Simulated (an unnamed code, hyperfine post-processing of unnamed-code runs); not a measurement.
# K2MoO4: muon and muonium states, part 2 of 2

Aim: the sites at which an implanted muon comes to rest in K2MoO4, and what a muon-spin experiment would see there. The muon is a hydrogen atom in the runs.

unnamed code; PBE.

So far. Step 3 (Start at (0.286, -0.007, 0.497), neutral cell): Nearest to the muon at the end: O 2.40 Å, O 2.42 Å, O 2.45 Å, O 2.47 Å, K 2.59 Å, K 2.60 Å. The cell keeps 1.00 μB; muon coupling A_iso 4445 MHz. Step 4 (Start at (1.088, 0.702, 0.086), cell charge +1): Nearest to the muon at the end: O 1.04 Å, O 1.53 Å, Mo 2.49 Å, Mo 2.53 Å, K 2.53 Å, K 2.67 Å. The second moment of the nuclear dipoles gives a zero-field width Δ of 0.028 μs⁻¹.

## (5) Start at (0.925, 0.900, -0.106), neutral cell

Level of this step: DFT, PBE, plane-wave PAW, PAW set soft_2, collinear spin, scalar-relativistic (unnamed code).

The electron is added to the relaxed positive state, to see whether it binds there.

The input, input.yaml:

```yaml
crystal:
  lattice:
    - [0.0, 6.081, 0.0]
    - [-6.174, 3.0405, 0.0]
    - [-3.27366332, 0.0, 6.79003479]
  atoms:
    - { symbol: Mo, position: [0.8247917745, 0.3290498526, 0.8036064504] }
    - { symbol: Mo, position: [0.2028470297, 0.6518757094, 0.22733116] }
    - { symbol: K, position: [0.4671020455, -0.0120281011, 0.7665899335] }
    - { symbol: K, position: [0.5287988176, 0.9854214201, 0.2509992773] }
    - { symbol: K, position: [0.164673417, 0.636497243, 0.72746892] }
    - { symbol: K, position: [0.8847635326, 0.290016938, 0.2932188263] }
    - { symbol: O, position: [0.9477880273, 0.7509367537, 0.0195779111] }
    - { symbol: O, position: [0.6147284467, 0.3036087466, 0.960933907] }
    - { symbol: O, position: [0.1062278586, 0.2572134523, 0.9433305833] }
    - { symbol: O, position: [0.4535604797, 0.6851554849, 0.1353907711] }
    - { symbol: O, position: [0.8980846364, 0.1093040179, 0.7044109084] }
    - { symbol: O, position: [0.0810731629, 0.8346173122, 0.3497287725] }
    - { symbol: O, position: [0.6899469344, 0.6302341691, 0.6201750595] }
    - { symbol: O, position: [0.2983889244, 0.350107173, 0.38900399] }
    - { symbol: H, position: [0.9254949127, 0.8999898282, -0.1059064704], spin: 0.8 }
magnetization:
  spin_polarized: true
kpoints:
  mp_grid: { grid: [2, 2, 2] }
scf:
  lower_state_search: "off"
  occupations: { method: fermi_dirac, width: 0.02 }
hamiltonian:
  xc: pbe
output:
  efg:
    contact_densities: true
    quadrupole_moments_barn: { Mo: -0.022, K: 0.0603, O: -0.02558 }
  forces: true
# [... lines on directions and stored grids left out ...]
relax:
  f_tol: 0.03
  max_steps: 35
```

Command:

```sh
$ dft run input.yaml --threads 4 --pin off --max-ram 8192MiB --backend cpu --events-out ev --progress --plain --runs-dir out
```

Numbers of over 12 decimals in the logs are rounded to 6 here.

The log of the run:

```text
[...]
Crystal: 15 atoms, lattice volume = 254.926 Å³
Basis set: ecut = 420 eV, 4987 PW (Γ), exchange–correlation on 90×96×108 points (8 copies of the dense FFT grid, shifted against one another)
Bands: 72, of which v1, the nominal top of the filled ones, is band 57 counted from 1 (56 counted from 0)
Symmetry: 1 space group operations
[...]
k-points: 8
[...]
Starting moments: Σ|m| = 0.8 μB on 1 of 15 sites
[...]
SCF iter   1: F=—  HF=-20642.257655 eV  |F-HF|=—  |Δ(HF+E_count)|=         —  Δρ=5.34e-2 (↑5.34e-2 ↓5.34e-2)  dr2=6.42e1  dr2_m=2.39e-1  M=0.002 μB ∫|m|=0.192 μB  β_m=0.30  ethr=3.10e-3  ⟨swp⟩=8.4  Hψ=5300  notcnv=0  defer=5
[...]
--- Relaxed structure (25 steps of the walk, 23 accepted, 0 SCFs on fresh bases) ---
  F+E_penalty+E_count = -20627.20758372 eV   max|allowed force component| = 1.700e-2 eV/Å
  atoms:
    - { symbol: Mo, position: [0.843536, 0.339515, 0.776201] }
    - { symbol: Mo, position: [0.216593, 0.616892, 0.246006] }
    - { symbol: K, position: [0.473875, 0.00667909, 0.757942] }
    - { symbol: K, position: [0.513739, 0.960907, 0.253564] }
    - { symbol: K, position: [0.181916, 0.672431, 0.758048] }
    - { symbol: K, position: [0.850405, 0.296295, 0.255428] }
    - { symbol: O, position: [0.905353, 0.746492, 0.057528] }
    - { symbol: O, position: [0.659180, 0.225473, 0.925413] }
    - { symbol: O, position: [0.096239, 0.292605, 0.934377] }
    - { symbol: O, position: [0.397511, 0.698981, 0.070763] }
    - { symbol: O, position: [0.970160, 0.178992, 0.633414] }
    - { symbol: O, position: [0.086305, 0.787483, 0.384436] }
    - { symbol: O, position: [0.650825, 0.652418, 0.630215] }
    - { symbol: O, position: [0.416781, 0.301205, 0.398534] }
    - { symbol: H, position: [0.825851, 0.925632, 0.00398861] }
[key lines of the parts left out:]
SCF converged after 8 iterations
Magnetization: 1.0000 μB (57.0000 up, 56.0000 down)
Free energy (F): -20627.207584 eV
Fermi energy:    7.451442 eV
```

The job ended after 3.8 min (4 threads of Arm Neoverse N1, shared host; peak memory 0.89 GiB).

Relaxation path (22 of 25):

| step | energy less that of the first step (eV) | largest force component (eV/Å) |
| --- | --- | --- |
| 1 | 0.0000 | 1.8701 |
| 2 | -0.2241 | 0.4204 |
| 3 | -0.2581 | 0.4210 |
| 4 | -0.2881 | 0.3261 |
| 6 | -0.2843 | 1.6904 |
| 7 | -0.3842 | 0.2869 |
| 8 | -0.3996 | 0.1442 |
| 9 | -0.4112 | 0.1680 |
| 10 | -0.4153 | 0.1158 |
| 11 | -0.4178 | 0.0430 |
| 12 | -0.4182 | 0.0566 |
| 14 | -0.4193 | 0.0326 |
| 15 | -0.4197 | 0.0224 |
| 16 | -0.4214 | 0.0743 |
| 17 | -0.4286 | 0.3135 |
| 18 | -0.4432 | 0.6194 |
| 19 | -0.4729 | 1.0035 |
| 20 | -0.5118 | 0.6734 |
| 22 | -0.5443 | 0.0868 |
| 23 | -0.5473 | 0.1986 |
| 24 | -0.5515 | 0.0375 |
| 25 | -0.5519 | 0.0170 |

Relaxation steps 6, 21 were tried and not accepted.

The atoms that moved most (Å):

| atom | dx | dy | dz | length |
| --- | --- | --- | --- | --- |
| H15 | -0.518 | -0.528 | 0.746 | 1.051 |
| O11 | -0.198 | 0.650 | -0.482 | 0.833 |
| O8 | 0.599 | 0.033 | -0.241 | 0.646 |
| O14 | 0.271 | 0.571 | 0.065 | 0.635 |
| O10 | 0.126 | -0.299 | -0.439 | 0.546 |
| K5 | -0.322 | 0.214 | 0.208 | 0.439 |
| O7 | -0.097 | -0.272 | 0.258 | 0.387 |
| K6 | 0.085 | -0.190 | -0.257 | 0.330 |

The relaxed structure:

```xyz
15
Lattice="0.0000 6.0810 0.0000 -6.1740 3.0405 0.0000 -3.2737 0.0000 6.7900" Properties=species:S:1:pos:R:3 pbc="T T T"
Mo   -4.6372    6.1618    5.2704
Mo   -4.6140    3.1928    1.6704
K    -2.5225    2.9019    5.1465
K    -6.7627    6.0457    1.7217
K    -6.6332    3.1508    5.1472
K    -2.6655    6.0722    1.7344
O    -4.7972    7.7752    0.3906
O    -4.4216    4.6940    6.2836
O    -4.8654    1.4749    6.3445
O    -4.5472    4.5425    0.4805
O    -3.1787    6.4438    4.3009
O    -6.1204    2.9192    2.6103
O    -6.0911    5.9413    4.2792
O    -3.1643    3.4503    2.7061
H    -5.7279    7.8364    0.0271
```

Nearest to the muon at the end: O 1.00 Å, O 1.68 Å, Mo 2.45 Å, K 2.54 Å, K 2.67 Å, Mo 2.74 Å. The cell keeps 1.00 μB; muon coupling A_iso 139.5 MHz.

## (6) The sites together

| start | cell charge | energy above the lowest of this charge (eV) | nearest atoms (Å) | A_iso (MHz) | Δ (μs⁻¹) |
| --- | --- | --- | --- | --- | --- |
| 1 | +1 | 0.00 | O 1.06, O 1.46 | - | 0.026 |
| 1 | 0 | 1.02 | O 2.40, O 2.42 | 4445 | - |
| 2 | +1 | 0.14 | O 1.04, O 1.53 | - | 0.028 |
| 2 | 0 | 0.00 | O 1.00, O 1.68 | 139.5 | - |

## (7) What came out

| Property | Result |
| --- | --- |
| lowest site found, positive muon | O 1.06, O 1.46 Å; Δ 0.026 μs⁻¹ |
| lowest site found, neutral cell | O 1.00, O 1.68 Å; A_iso 139.5 MHz |
| muonium site, 1.02 eV higher | O 2.40, O 2.42 Å; A_iso 4445 MHz |

What this shows: The positive muon binds to one O at 1.06 Å. The lowest neutral state keeps 3 % of free muonium's measured coupling (4463 MHz, which PBE overshoots by a few per cent), so most of the spin lies away from the muon. In zero field the polarisation of the positive muon would relax on a scale of 1/Δ = 38 μs. Compact muonium, with 100 % of the free coupling, forms at a site 1.02 eV higher. Only a few starting points were tried, so a lower site may exist. The muon is held at rest: its zero-point motion, several tenths of an eV, can reorder sites and changes contact couplings. A charged cell sits in a uniform background, and the muon's images lie only 6.1 Å apart, which can shift site energies by tenths of an eV. Semilocal functionals tend to spread the electron of a neutral centre too far.

[Logs are printed without paths, hosts, clocks, repeated set-up lines and the standing remarks that a program may print on its own settings, such as how far it seeks lower states.]

[Hosts, paths, dates, database ids (printed as entryN), source tags and the programs' standing remarks are cut or masked in the printed files.]
